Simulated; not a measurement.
# Calculated records

**CaGeO3 (Pnma) as a reference phase**

It takes space group Pnma (No. 62, orthorhombic). The conventional cell has a = 5.304 Å, b = 7.454 Å, c = 5.259 Å, α = 90.00°, β = 90.00°, γ = 90.00°. Ca has 10 O at 2.31 to 2.99 Å nearest. Ge has 6 O at 1.91 Å nearest. Nearest to O lie 2 Ge at 1.91 Å and 4 Ca at 2.31 to 2.99 Å. O has 2 Ge at 1.91 Å and 3 Ca at 2.32 to 2.60 Å nearest. Farther neighbours and most contacts between anions are not listed.

```
method                                                           : plane-wave PAW DFT, PBEsol; relaxation of a reference phase for chemical potentials; PAW set soft_1
program                                                          : unnamed code
settings                                                         : cutoff 420 eV, 5×4×5 k-mesh, smearing width 0.01 eV, PAW set soft 1
cost                                                             : 1 run, 19 s in all on 4 threads of AMD EPYC 9R45, shared host (the runs of this entry)
formation energy from Ca (fcc), Ge (diamond) and O (O2 molecule) : -2.352 eV/atom
volume per atom, start and end                                   : 10.32 and 10.40 Å³
cell vectors at the end, lengths                                 : 5.304, 7.454, 5.259 Å
```

The cell grew by 0.8 % in volume. From the first step to the last the energy fell by 0.115 eV, across changes of basis, and the largest move was 0.08 Å (O10 and 3 other atoms alike).

[Logs are printed without paths, hosts, clocks, repeated set-up lines and the standing remarks that a program may print on its own settings, such as how far it seeks lower states.]

[Hosts, paths, dates, database ids (printed as entryN), source tags and the programs' standing remarks are cut or masked in the printed files.]
